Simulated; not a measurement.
## LuMn2Ge2: parallel and opposed starts

A self-consistent run ends on one state, which hangs on the start. Several orders of LuMn2Ge2 are therefore started and their energies compared.

Calculated with an electronic-structure code; LDA; plane-wave spin-polarised DFT, collinear, default PAW files, self-consistent single point.

## (1) Set-up

The structure is tetragonal, space group I4/mmm (No. 139). Conventional cell: a = 4.016 Å, b = 4.016 Å, c = 10.851 Å, α = 90.00°, β = 90.00°, γ = 90.00°. Lu has 8 Ge at 3.09 Å and 8 Mn at 3.38 Å nearest. Nearest to Mn lie 4 Ge at 2.50 Å and 4 Mn at 2.84 Å and 4 Lu at 3.38 Å. Nearest to Ge lie 1 Ge at 2.44 Å and 4 Mn at 2.50 Å and 4 Lu at 3.09 Å. Farther neighbours are not listed.

## (2) Run 1 (ferro ++)

A self-consistent run from these starting moments shows which magnetic state they lead to.

All moments start parallel, the simplest order.

Contents of input.yaml:

```yaml
crystal:
  lattice:
    - [-2.00801338, 2.00801338, 5.42545768]
    - [2.00801338, -2.00801338, 5.42545768]
    - [2.00801338, 2.00801338, -5.42545768]
  atoms:
    - { symbol: Lu, position: [0.0, 0.0, 0.0] }
    - { symbol: Mn, position: [0.75, 0.25, 0.5], spin: 3.5 }
    - { symbol: Mn, position: [0.25, 0.75, 0.5], spin: 3.5 }
    - { symbol: Ge, position: [0.61238208, 0.61238208, 0.0] }
    - { symbol: Ge, position: [0.38761792, 0.38761792, 0.0] }
magnetization:
  spin_polarized: true
kpoints:
  mp_grid: { grid: [14, 14, 14] }
hamiltonian:
  xc: lda
scf:
  occupations: { method: fermi_dirac, width: 0.1 }
  lower_state_search: "off"
checkpoint:
  write: ground.run
  compress: false
  write_wavefunctions: false
  write_every: 100000
```

Started as:

```console
$ dft run input.yaml --threads 4 --pin off --max-ram 8192MiB --backend cpu --events-out ev --progress --plain --runs-dir out
```

Numbers of over 12 decimals in the logs are rounded to 6 here.

The log of the run:

```text
basis.fft_grid_basis auto: the FFT boxes are laid along the combinations [[1, 0, 1], [0, 1, 1], [0, 0, 1]] of the cell's own vectors, 4.016, 4.016 and 6.124 Å long. The dense box has 27×27×45 points. Along the cell's own vectors, as sized, it would have 45×45×45, 2.78 times as many. Of the 16 symmetry operations that the crystal satisfies within crystal.symmetry.tolerance (time reversal apart; of a slab, those that k [...]
Engine: dft, aarch64-unknown-linux-gnu
Pseudopotentials: kind: paw
Pseudopotential: Lu, paw, valence charge 25, recommended cutoff 420 eV (normal), Lu.paw
Pseudopotential: Mn, paw, valence charge 15, recommended cutoff 420 eV (normal), Mn.paw
Pseudopotential: Ge, paw, valence charge 14, recommended cutoff 420 eV (normal), Ge.paw
Functional definition: SPW92
  exchange = slater_x
  correlation = pw_c
Crystal: 5 atoms, lattice volume = 87.504 Å³
Basis set: ecut = 420 eV, 1711 PW (Γ), FFT grids on a1+a3, a2+a3, a3
Bands: 54, of which v1, the nominal top of the filled ones, is band 42 counted from 1 (41 counted from 0)
Symmetry: 16 space group operations
Space group: I4/mmm (ITA 139), of the structure as read, at distance tolerance 4.4e-5 Å
Magnetic group: BNS 139.531 (UNI 1191), of the structure as read, at distance tolerance 4.4e-5 Å
k-points: 244 of 2744
Non-local potential: Lu, projectors of the file, l = 0: 3, l = 1: 2, l = 2: 2, l = 3: 3
Non-local potential: Mn, projectors of the file, l = 0: 3, l = 1: 2, l = 2: 3, l = 3: 1
Non-local potential: Ge, projectors of the file, l = 0: 2, l = 1: 2, l = 2: 3, l = 3: 1
PAW form: soft (Blöchl's): semilocal exchange-correlation on the pseudo side does not see the compensation charge
PAW frozen core: Lu, regenerated for the run's functional, and the local potential with it (the file was generated under x = pbe(κ = 0.804, μ = 0.219515), c = pbe(β = 0.066725))
PAW frozen core: Mn, regenerated for the run's functional, and the local potential with it (the file was generated under x = pbe(κ = 0.804, μ = 0.219515), c = pbe(β = 0.066725))
PAW frozen core: Ge, regenerated for the run's functional, and the local potential with it (the file was generated under x = pbe(κ = 0.804, μ = 0.219515), c = pbe(β = 0.066725))
PAW one-centre angular grid: Lu, 590 points (default); XC on 64 Gauss nodes
PAW one-centre angular grid: Mn, 590 points (default); XC on 64 Gauss nodes
PAW one-centre angular grid: Ge, 590 points (default); XC on 64 Gauss nodes
Initial density: superposition of atomic densities (chi_scale 0.1, normalization cell, long waves kept (reshape's long-wave potential 0.01 eV rms))
Starting moments: Σ|m| = 7 μB on 2 of 5 sites
Initial wavefunctions: pseudopotential atomic-orbital guess
Functional: x = slater, c = lda
iter 1 solved again at ethr=1.26e-3 eV; its pass at ethr=3.10e-3 eV (dr2=1.04e0 eV) is discarded
SCF iter   1: F=—  HF=-30608.495343 eV  |F-HF|=—  |Δ(HF+E_count)|=         —  Δρ=4.37e-2 (↑4.37e-2 ↓2.47e-2)  dr2=1.04e0  dr2_m=6.94e-1  M=5.364 μB ∫|m|=5.979 μB  β_m=0.30  ethr=1.26e-3  ⟨swp⟩=1.8  Hψ=138939  notcnv=0
Mixer restart at iter 1: flushing history
preconditioner: auto → Kerker (q_TF=auto, 2.704 Å⁻¹)  [metal: Δε(μ)=0.001 eV  Ē_g=15.439 eV  σ=0.100 eV  W_gap=0.00  n_scr=32 (ndim 8)  ℏωp=32.0 eV  f_vac=0.000  D(μ)=4.41/eV (n_scr^D=32)]
spin=Collinear: Kerker preconditioning applied to the charge; magnetization (m = ρ↑ − ρ↓) channel mixes plain (no charge-response kernel on spin).
spin-set hold released at iteration 1 (the charge has settled, or the pull on large starting moments outlasts its swing): the magnetisation degrees of freedom join the quasi-Newton model from the next iteration; the mixer history was flushed
SCF iter   2: F=—  HF=-30608.387849 eV  |F-HF|=—  |Δ(HF+E_count)|=   1.07e-1  Δρ=2.68e-2 (↑2.36e-2 ↓2.68e-2)  dr2=6.54e-1  dr2_m=4.16e-1  M=5.180 μB ∫|m|=5.836 μB  β_m=0.52  ethr=1.26e-3  ⟨swp⟩=3.3  Hψ=54335  notcnv=0  defer=1
SCF iter   3: F=—  HF=-30608.409534 eV  |F-HF|=—  |Δ(HF+E_count)|=   2.17e-2  Δρ=2.20e-2 (↑2.20e-2 ↓1.75e-2)  dr2=2.42e-1  dr2_m=2.73e-1  M=4.894 μB ∫|m|=5.585 μB  β_m=0.52  ethr=7.88e-4  ⟨swp⟩=2.4  Hψ=37476  notcnv=0  defer=843
SCF iter   4: F=—  HF=-30608.463147 eV  |F-HF|=—  |Δ(HF+E_count)|=   5.36e-2  Δρ=9.92e-3 (↑6.71e-3 ↓9.92e-3)  dr2=8.69e-2  dr2_m=5.01e-2  M=4.490 μB ∫|m|=5.197 μB  β_m=0.66  ethr=2.91e-4  ⟨swp⟩=2.0  Hψ=49682  notcnv=0  defer=843
SCF iter   5: F=—  HF=-30608.458142 eV  |F-HF|=—  |Δ(HF+E_count)|=   5.01e-3  Δρ=2.53e-3 (↑2.53e-3 ↓2.49e-3)  dr2=1.36e-2  dr2_m=1.56e-3  M=4.260 μB ∫|m|=4.933 μB  β_m=0.71  ethr=1.05e-4  ⟨swp⟩=2.1  Hψ=51893  notcnv=0  defer=821
SCF iter   6: F=—  HF=-30608.458558 eV  |F-HF|=—  |Δ(HF+E_count)|=   4.16e-4  Δρ=1.19e-3 (↑1.19e-3 ↓6.61e-4)  dr2=1.35e-3  dr2_m=3.28e-4  M=4.299 μB ∫|m|=4.958 μB  β_m=0.67  ethr=1.63e-5  ⟨swp⟩=2.9  Hψ=55781  notcnv=0  defer=807
SCF iter   7: F=—  HF=-30608.458202 eV  |F-HF|=—  |Δ(HF+E_count)|=   3.56e-4  Δρ=8.19e-4 (↑8.19e-4 ↓2.37e-4)  dr2=5.81e-4  dr2_m=1.38e-4  M=4.297 μB ∫|m|=4.950 μB  β_m=0.61  ethr=1.62e-6  ⟨swp⟩=3.0  Hψ=48135  notcnv=0  defer=807
SCF iter   8: F=—  HF=-30608.457971 eV  |F-HF|=—  |Δ(HF+E_count)|=   2.31e-4  Δρ=1.64e-4 (↑1.59e-4 ↓1.64e-4)  dr2=7.61e-5  dr2_m=2.44e-6  M=4.288 μB ∫|m|=4.939 μB  β_m=0.81  ethr=7.00e-7  ⟨swp⟩=2.9  Hψ=50471  notcnv=0  defer=791
SCF iter   9: F=—  HF=-30608.457955 eV  |F-HF|=—  |Δ(HF+E_count)|=   1.62e-5  Δρ=1.23e-4 (↑1.23e-4 ↓7.69e-5)  dr2=4.03e-5  dr2_m=6.97e-7  M=4.288 μB ∫|m|=4.938 μB  β_m=0.88  ethr=9.17e-8  ⟨swp⟩=2.0  Hψ=45284  notcnv=0  defer=791
SCF iter  10: F=—  HF=-30608.457952 eV  |F-HF|=—  |Δ(HF+E_count)|=   2.87e-6  Δρ=2.73e-5 (↑2.30e-5 ↓2.73e-5)  dr2=2.27e-6  dr2_m=1.42e-8  M=4.289 μB ∫|m|=4.938 μB  β_m=0.87  ethr=4.85e-8  ⟨swp⟩=2.0  Hψ=44802  notcnv=0  defer=791
SCF iter  11: F=—  HF=-30608.457951 eV  |F-HF|=—  |Δ(HF+E_count)|=   4.82e-7  Δρ=3.61e-5 (↑3.61e-5 ↓2.61e-5)  dr2=4.37e-6  dr2_m=2.65e-8  M=4.289 μB ∫|m|=4.938 μB  β_m=0.87  ethr=2.73e-9  ⟨swp⟩=2.0  Hψ=45923  notcnv=0  defer=791
SCF iter  12: F=—  HF=-30608.457951 eV  |F-HF|=—  |Δ(HF+E_count)|=   4.61e-7  Δρ=6.27e-6 (↑6.27e-6 ↓4.59e-6)  dr2=1.85e-7  dr2_m=2.05e-9  M=4.289 μB ∫|m|=4.939 μB  β_m=0.83  ethr=2.73e-9  ⟨swp⟩=2.7  Hψ=46150  notcnv=0  defer=791
SCF iter  13: F=-30608.457951 eV  HF=-30608.457951 eV  |F-HF|=3.73e-8  |Δ(HF+E_count)|=   3.90e-8  Δρ=4.46e-6 (↑4.46e-6 ↓1.46e-6)  dr2=3.00e-8  dr2_m=3.33e-9  M=4.289 μB ∫|m|=4.939 μB  ethr=1.20e-10  ⟨swp⟩=3.9  Hψ=78137  notcnv=0
SCF 1 converged in 13 iterations: F = -30608.457951 eV  dr2 = 3.00e-8
  greatest PAW one-centre occupation: 1.002 electrons in one spin orbital (limit 2), on the Mn atom at site 2 (counted from 0), in its partial waves of l = 1
SCF converged after 13 iterations
Magnetization: 4.2892 μB (43.6446 up, 39.3554 down)
Absolute magnetization: 4.9416 μB (∫|ρ↑−ρ↓|, with the PAW one-centre terms)
Spin contamination: 0.2023 ħ² per cell (⟨S²⟩ above its minimum at these occupations)
Per-site moments (μB) at R_I (Å): [(-0.059445, 1.274838), (2.178292, 1.032240), (2.178292, 1.032240), (-0.057962, 1.006045), (-0.057962, 1.006045)]
Free energy (F): -30608.457951 eV
Harris-Foulkes:  -30608.457951 eV  (|F-HF|=3.73e-8)
Internal energy: -30608.344161 eV  (E = F + TS)
E sigma→0 (E₀):  -30608.401056 eV
Entropy (-TS):   -0.113790 eV (-22.758 meV/atom)
Fermi energy:    13.877014 eV
--- Per-component energies (eV) ---
  E_band       = -641.186555
  E_kinetic    = 1252.837979
  E_local      = -14485.887752  (includes V_loc(G=0)·N_el)
  E_nonlocal   = 1925.975022
  E_hartree    = 6118.341047
  E_xc         = -592.525891
  E_vxc        = -678.685898  (∫ρ·V_xc dr)
  E_paw        = -13506.960734  (= ΣΔE_a)
  E_vpaw       = -892.099528  (= ΣTr[D̂ρ^β])
  E_aug_tail   = 0.000639  (compensation charges beyond the density's cutoff)
  E_ewald      = -11327.027664
  E_core_change = 6.903193  (= ΣΔE_core)
  E_smearing   = -0.113790  (= −TS)
  E_closure    = -0.000000  (closes the sum)
  Σ components = -30608.457951   (vs F -30608.457951, Δ=0.00e0)
```

Wall time 53 s (4 threads of Arm Neoverse V1, shared host); peak memory 1.6 GiB.

Site moment by atom:

```tsv
atom	site moment (μB)
Lu1	-0.06
Mn2	2.18
Mn3	2.18
Ge4	-0.06
Ge5	-0.06
```

The run ends ferromagnetic, with moments up to 2.18 μB.

## (3) Run 2 (antiferro +−)

Opposed moments come next; the k mesh has the same density, so that energies compare.

input.yaml, as its differences from that of step 2:

```diff
@@ -8,3 +8,3 @@
     - { symbol: Mn, position: [0.75, 0.25, 0.5], spin: 3.5 }
-    - { symbol: Mn, position: [0.25, 0.75, 0.5], spin: 3.5 }
+    - { symbol: Mn, position: [0.25, 0.75, 0.5], spin: -3.5 }
     - { symbol: Ge, position: [0.61238208, 0.61238208, 0.0] }
@@ -25 +25,6 @@
   write_every: 100000
+output:
+  write_density: true
+  write_potential: true
+  elf: true
+  volumetric_format: npy
```

The log of the run:

```text
[...]
Crystal: 5 atoms, lattice volume = 87.504 Å³
Basis set: ecut = 420 eV, 1711 PW (Γ)
Bands: 54, of which v1, the nominal top of the filled ones, is band 42 counted from 1 (41 counted from 0)
Symmetry: 8 space group operations
[...]
k-points: 244 of 2744 (time reversal used)
[...]
Starting moments: Σ|m| = 7 μB on 2 of 5 sites
Starting magnetic order: antiferromagnet; an inversion exchanges its spin sublattices: spin-degenerate at every k-point
[...]
SCF iter  18: F=-30608.360143 eV  HF=-30608.360143 eV  |F-HF|=2.63e-9  |Δ(HF+E_count)|=   1.22e-8  Δρ=7.11e-7 (↑7.11e-7 ↓4.92e-7)  dr2=2.80e-9  dr2_m=2.49e-11  M=-0.000 μB ∫|m|=5.842 μB  ethr=6.46e-12  ⟨swp⟩=3.9  Hψ=71421  notcnv=0
SCF 1 converged in 18 iterations: F = -30608.360143 eV  dr2 = 2.80e-9
[...]
SCF converged after 18 iterations
an eigenvalue changed by more than its tolerance at an iteration that met the thresholds in force, so the SCF went on 2 times, its first undamped step at iteration 15: the last check found none over its tolerance
Magnetization: -0.0001 μB (41.5000 up, 41.5000 down)
Absolute magnetization: 5.8491 μB (∫|ρ↑−ρ↓|, with the PAW one-centre terms)
[...]
Per-site moments (μB) at R_I (Å): [(1.2122620718915645e-7, 1.274838), (2.585185, 1.032240), (-2.585266, 1.032240), (-2.0979577814736925e-7, 1.006045), (-2.097957781428839e-7, 1.006045)]
Free energy (F): -30608.360143 eV
[...]
Internal energy: -30608.182286 eV  (E = F + TS)
E sigma→0 (E₀):  -30608.271214 eV
Entropy (-TS):   -0.177857 eV (-35.571 meV/atom)
Fermi energy:    14.126299 eV
[...]
--- Band table (eV; the first three rows and the last of 488) ---
  k-point 0 ↑: bands = [... 38 lower, 12.9332, 13.6941, 13.9701, 13.9701, 14.2667, 14.5488, 15.3286, 16.2398, ... 8 higher]
  k-point 1 ↑: bands = [... 38 lower, 12.9407, 13.5034, 13.8060, 14.1231, 14.3557, 14.5518, 15.3428, 15.6030, ... 8 higher]
  k-point 2 ↑: bands = [... 38 lower, 12.8927, 13.2786, 13.5000, 14.2574, 14.3885, 14.5714, 15.1477, 15.4159, ... 8 higher]
  k-point 243 ↓: bands = [... 38 lower, 12.7361, 13.1336, 14.3044, 14.3044, 14.3419, 15.2799, 15.3473, 16.7371, ... 8 higher]
```

The job ended after 2.8 min (4 threads; peak memory 1.7 GiB).

Site moment by atom:

```tsv
atom	site moment (μB)
Lu1	0.00
Mn2	2.59
Mn3	-2.59
Ge4	0.00
Ge5	0.00
```

The run ends antiferromagnetic, with moments up to 2.59 μB, 19.6 meV an atom above the first run in free energy.

Spin density in the ac plane of the conventional cell at fractional y = 0.000, with atoms of Lu and Mn and Ge within 0.2 Å of it.

Ten even steps from '0' (-4.1 e/Å³) to '9' (4.1 e/Å³), each cell a mean:
```
55554444444555
55554444445555
55555555555555
55555555555555
55555556555555
55555689755555
55555678655555
55555555555555
55445555555445
55444445444445
55444444444445
55544555554555
55555555555555
55555555555555
55555554555555
55554444444555
55444443444445
54444310244445
54444321344445
54444444444445
55444444444445
55555555555555
55555555555555
55555555555545
```
Columns run along a (4.0 Å), rows up along c (10.9 Å), edges of the conventional cell, whose origin can differ from the input's. Atoms in or near the plane, at fractional coordinates: Lu at (0.00, 0.00), Mn at (0.50, 0.75), Mn at (0.50, 0.25), Ge at (0.00, 0.61), Ge at (0.00, 0.39).

Valence density in the ac plane of the conventional cell at fractional y = 0.000, with atoms of Lu and Mn and Ge within 0.2 Å of it. It is the smooth field of the valence electrons, not physical close to the nuclei.

Ten steps, logarithmic in the rise over the least value, from '_' (0 e/Å³) to '@' (42 e/Å³), each cell a mean:
```
%%##++::______________--**%%
==--::________________..::==
____________________________
____________....____________
________..--++++==::________
________::++%%%%##==..______
______..::++####**==..______
--::......::----::........::
%%**--..____________..::==##
@@##--..____________..::++%%
==--..________________..::--
....____________________....
......__________________....
**++::..______________..--++
@@##--..____________..::++%%
**==::....__......__....--++
..........--++++==::........
________::++%%%%##==..______
________::++####**--..______
__________..----::..________
____________________________
....______________________..
**++--..______________::==**
@@%%++::____________..--**@@
```
Columns run along a (4.0 Å), rows up along c (10.9 Å), edges of the conventional cell, whose origin can differ from the input's. Atoms in or near the plane, at fractional coordinates: Lu at (0.00, 0.00), Mn at (0.50, 0.75), Mn at (0.50, 0.25), Ge at (0.00, 0.61), Ge at (0.00, 0.39).

ELF in the ac plane of the conventional cell at fractional y = 0.000, with atoms of Lu and Mn and Ge within 0.2 Å of it. It is the smooth field of the valence electrons, not physical close to the nuclei.

Ten even steps from '0' (0.03) to '9' (0.86), each cell a mean:
```
99830011101699
76411122210256
11112232322111
11222112112221
22211355421222
33212699841123
44422588741344
33442233323443
01355322245420
00246533455410
23455432345432
55554221234555
44554322234554
12355433355431
00256533455410
12454222235431
44432355422444
44312699841234
22212588741123
22221233321222
11122222222211
32111233321113
98520122211378
99940011101699
```
Columns run along a (4.0 Å), rows up along c (10.9 Å), edges of the conventional cell, whose origin can differ from the input's. Atoms in or near the plane, at fractional coordinates: Lu at (0.00, 0.00), Mn at (0.50, 0.75), Mn at (0.50, 0.25), Ge at (0.00, 0.61), Ge at (0.00, 0.39).

## (4) Order 3, typed as antiferro q=(0,0,1/2) +−−+

Wavevectors q are in fractions of the reciprocal vectors of the first cell as typed.

The cell is doubled to 10 atoms to hold this order.

input.yaml, the sections that differ from step 3:

```yaml
crystal:
  lattice:
    - [-2.00801338, 2.00801338, 5.42545768]
    - [2.00801338, -2.00801338, 5.42545768]
    - [4.01602676, 4.01602676, -10.85091536]
  atoms:
    - { symbol: Lu, position: [0.0, 0.0, 0.0] }
    - { symbol: Lu, position: [0.0, 0.0, 0.5] }
    - { symbol: Mn, position: [0.75, 0.25, 0.25], spin: 3.5 }
    - { symbol: Mn, position: [0.75, 0.25, 0.75], spin: -3.5 }
    - { symbol: Mn, position: [0.25, 0.75, 0.25], spin: -3.5 }
    - { symbol: Mn, position: [0.25, 0.75, 0.75], spin: 3.5 }
    - { symbol: Ge, position: [0.61238208, 0.61238208, 0.0] }
    - { symbol: Ge, position: [0.61238208, 0.61238208, 0.5] }
    - { symbol: Ge, position: [0.38761792, 0.38761792, 0.0] }
    - { symbol: Ge, position: [0.38761792, 0.38761792, 0.5] }
kpoints:
  mp_grid: { grid: [14, 14, 7] }
# magnetization, hamiltonian, scf, checkpoint: as in step 3
# output: removed
```

The log of the run:

```text
[...]
Crystal: 10 atoms, lattice volume = 175.009 Å³
Basis set: ecut = 420 eV, 3421 PW (Γ), FFT grids on a1+a2+a3, a2, −a1+a2
Bands: 108, of which v1, the nominal top of the filled ones, is band 83 counted from 1 (82 counted from 0)
Symmetry: 8 space group operations
[...]
k-points: 228 of 1372
[...]
Starting moments: Σ|m| = 14 μB on 4 of 10 sites
[...]
Free energy (F): -61216.478391 eV
[...]
Internal energy: -61216.109054 eV  (E = F + TS)
E sigma→0 (E₀):  -61216.293722 eV
Entropy (-TS):   -0.369338 eV (-36.934 meV/atom)
Fermi energy:    13.924836 eV
[...]
[key lines of the parts left out:]
SCF converged after 13 iterations
Magnetization: 0.0000 μB (83.0000 up, 83.0000 down)
```

Elapsed: 2 min, on 4 threads; peak memory 4.2 GiB.

Site moment by atom:

```tsv
atom	site moment (μB)
Lu1	0.00
Lu2	0.00
Mn3	2.34
Mn4	-2.34
Mn5	-2.34
Mn6	2.34
Ge7	0.00
Ge8	0.00
Ge9	0.00
Ge10	0.00
```

The run ends antiferromagnetic, with moments up to 2.34 μB, 43.8 meV an atom above the first run in free energy.

## (5) Start 4: antiferro q=(1/2,1/2,1/2) +−+−

A self-consistent run from these starting moments shows which magnetic state they lead to.

The cell is doubled to 10 atoms to hold this order.

This run holds the same structure in another cell (a 6.124 → 12.247 Å, b 6.124 → 10.851 Å, c 12.247 → 4.016 Å, α 141.7 → 90.0°, β 141.7 → 70.9°, γ 55.3 → 27.6°).

input.yaml, the sections that differ from step 4:

```yaml
crystal:
  lattice:
    - [-4.01602676, 4.01602676, 10.85091536]
    - [0.0, 0.0, 10.85091536]
    - [0.0, 4.01602676, 0.0]
  atoms:
    - { symbol: Lu, position: [0.0, 0.0, 0.0] }
    - { symbol: Lu, position: [0.5, 0.0, 0.0] }
    - { symbol: Mn, position: [0.0, 0.25, 0.5], spin: 3.5 }
    - { symbol: Mn, position: [0.5, 0.25, 0.5], spin: -3.5 }
    - { symbol: Mn, position: [0.5, 0.75, 0.5], spin: 3.5 }
    - { symbol: Mn, position: [0.0, 0.75, 0.5], spin: -3.5 }
    - { symbol: Ge, position: [0.0, 0.61238208, 0.0] }
    - { symbol: Ge, position: [0.5, 0.61238208, 0.0] }
    - { symbol: Ge, position: [0.0, 0.38761792, 0.0] }
    - { symbol: Ge, position: [0.5, 0.38761792, 0.0] }
kpoints:
  mp_grid: { grid: [7, 14, 14] }
# magnetization, hamiltonian, scf, checkpoint: as in step 4
```

The log of the run:

```text
[...]
Crystal: 10 atoms, lattice volume = 175.009 Å³
Basis set: ecut = 420 eV, 3429 PW (Γ)
Bands: 108, of which v1, the nominal top of the filled ones, is band 83 counted from 1 (82 counted from 0)
Symmetry: 16 space group operations
[...]
k-points: 144 of 1372
[...]
Starting moments: Σ|m| = 14 μB on 4 of 10 sites
[...]
Free energy (F): -61216.982267 eV
[...]
Internal energy: -61216.784266 eV  (E = F + TS)
E sigma→0 (E₀):  -61216.883266 eV
Entropy (-TS):   -0.198001 eV (-19.800 meV/atom)
Fermi energy:    13.890199 eV
[...]
[key lines of the parts left out:]
SCF converged after 14 iterations
Magnetization: 0.0000 μB (83.0000 up, 83.0000 down)
```

Run time: 1.8 min. Hardware: 4 threads; peak memory 3 GiB.

The run ends antiferromagnetic, with moments up to 2.20 μB, 6.64 meV an atom below the first run in free energy.

(Continued in part 2 of 2.)

[Logs and program files are shortened in this print: banners, set-up blocks, solver, clock and traceback lines can be left out without a mark of their own.]

[Logs are printed without paths, hosts, clocks, repeated set-up lines and the standing remarks that a program may print on its own settings, such as how far it seeks lower states.]

[Hosts, paths, dates, database ids (printed as entryN), source tags and the programs' standing remarks are cut or masked in the printed files.]

[Where a cell is said to come from a database of computed structures, the database is the Materials Project.]
